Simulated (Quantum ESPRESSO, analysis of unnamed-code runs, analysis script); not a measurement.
### Al_i in AlN (P6_3mc): levels and formation energies (Quantum ESPRESSO)

The cell holds 73 atoms: 37 Al and 36 N. Its edges and angles: a = 9.345 Å, b = 9.345 Å, c = 9.978 Å, α = 90.0°, β = 90.0°, γ = 120.0°. It derives from AlN (space group P6_3mc). Nearest the centre at fractional (0.768, 0.717, 0.095): Al73 at 0.79 Å, N60 at 1.75 Å, Al62 at 1.87 Å, N71 at 2.14 Å, Al70 at 2.15 Å, Al65 at 2.23 Å, N68 at 2.31 Å, N36 at 2.71 Å.

| Quantity | Value |
| --- | --- |
| method | Quantum ESPRESSO plane-wave DFT, PBEsol, GBRV 1.5 PBEsol potentials; relaxation of all atoms of a defect supercell (and 2 further levels or steps) |
| program | Quantum ESPRESSO 7.5 and analysis script |
| settings of one run | k points one point (1/4, 1/4, 1/4), cutoff 544.228 eV, 150 bands, potential files Al: al_pbesol_v1.uspp.F.UPF, N: n_pbesol_v1.2.uspp.F.UPF, valence Al: 3.0, N: 5.0 e, potential kinds Al: us, N: us, pp set GBRV 1.5 PBEsol, ecut scale 0.9, twin task dl-1936ee153bae8435, cell from relaxed with Quantum ESPRESSO at this level in an earlier run |
| cost | 4 runs, 20 min in all on 4 MPI ranks of Arm Neoverse V1, shared host (the runs of this entry) |
| notes | The program’s warnings: negative rho and the system is metallic, specify occupations. Of the steps between neighbouring charges, (+1/0) (4.13 eV) lies outside the gap. Where such a step puts a carrier into a host band, it costs more at these k-points than at the band edge (no band-filling term is applied), and its value means little; where the carrier stays bound, the too small gap or a large relaxation puts the step outside. Limits: one k-point off the zone centre stands for the whole zone; PBEsol makes the gap too small and tends to spread out bound carriers. |
| gap of the host | 4.08 eV |
| level (plus 3/plus 1) | 2.88 eV above the valence top |
| formation energy at charge plus 3, Fermi level at the valence top, the exchanged atoms from their elements | -0.37 eV |
| formation energy at charge plus 2, Fermi level at the valence top, the exchanged atoms from their elements | 2.66 eV |
| formation energy at charge plus 1, Fermi level at the valence top, the exchanged atoms from their elements | 5.39 eV |

With Quantum ESPRESSO, Al_i has (+3/+1) at 2.88 eV above the valence top and, in doubt (see the remarks), (+1/0) at 4.13 (just past the conduction bottom) eV, in a gap of 4.08 eV (charges 0 to +3 were run). The largest correction, 2.312 eV at charge +3, is 2.348 eV from the point charge and -0.037 eV from the shift.

[Hosts, paths, dates, database ids (printed as entryN), source tags and the programs' standing remarks are cut or masked in the printed files.]
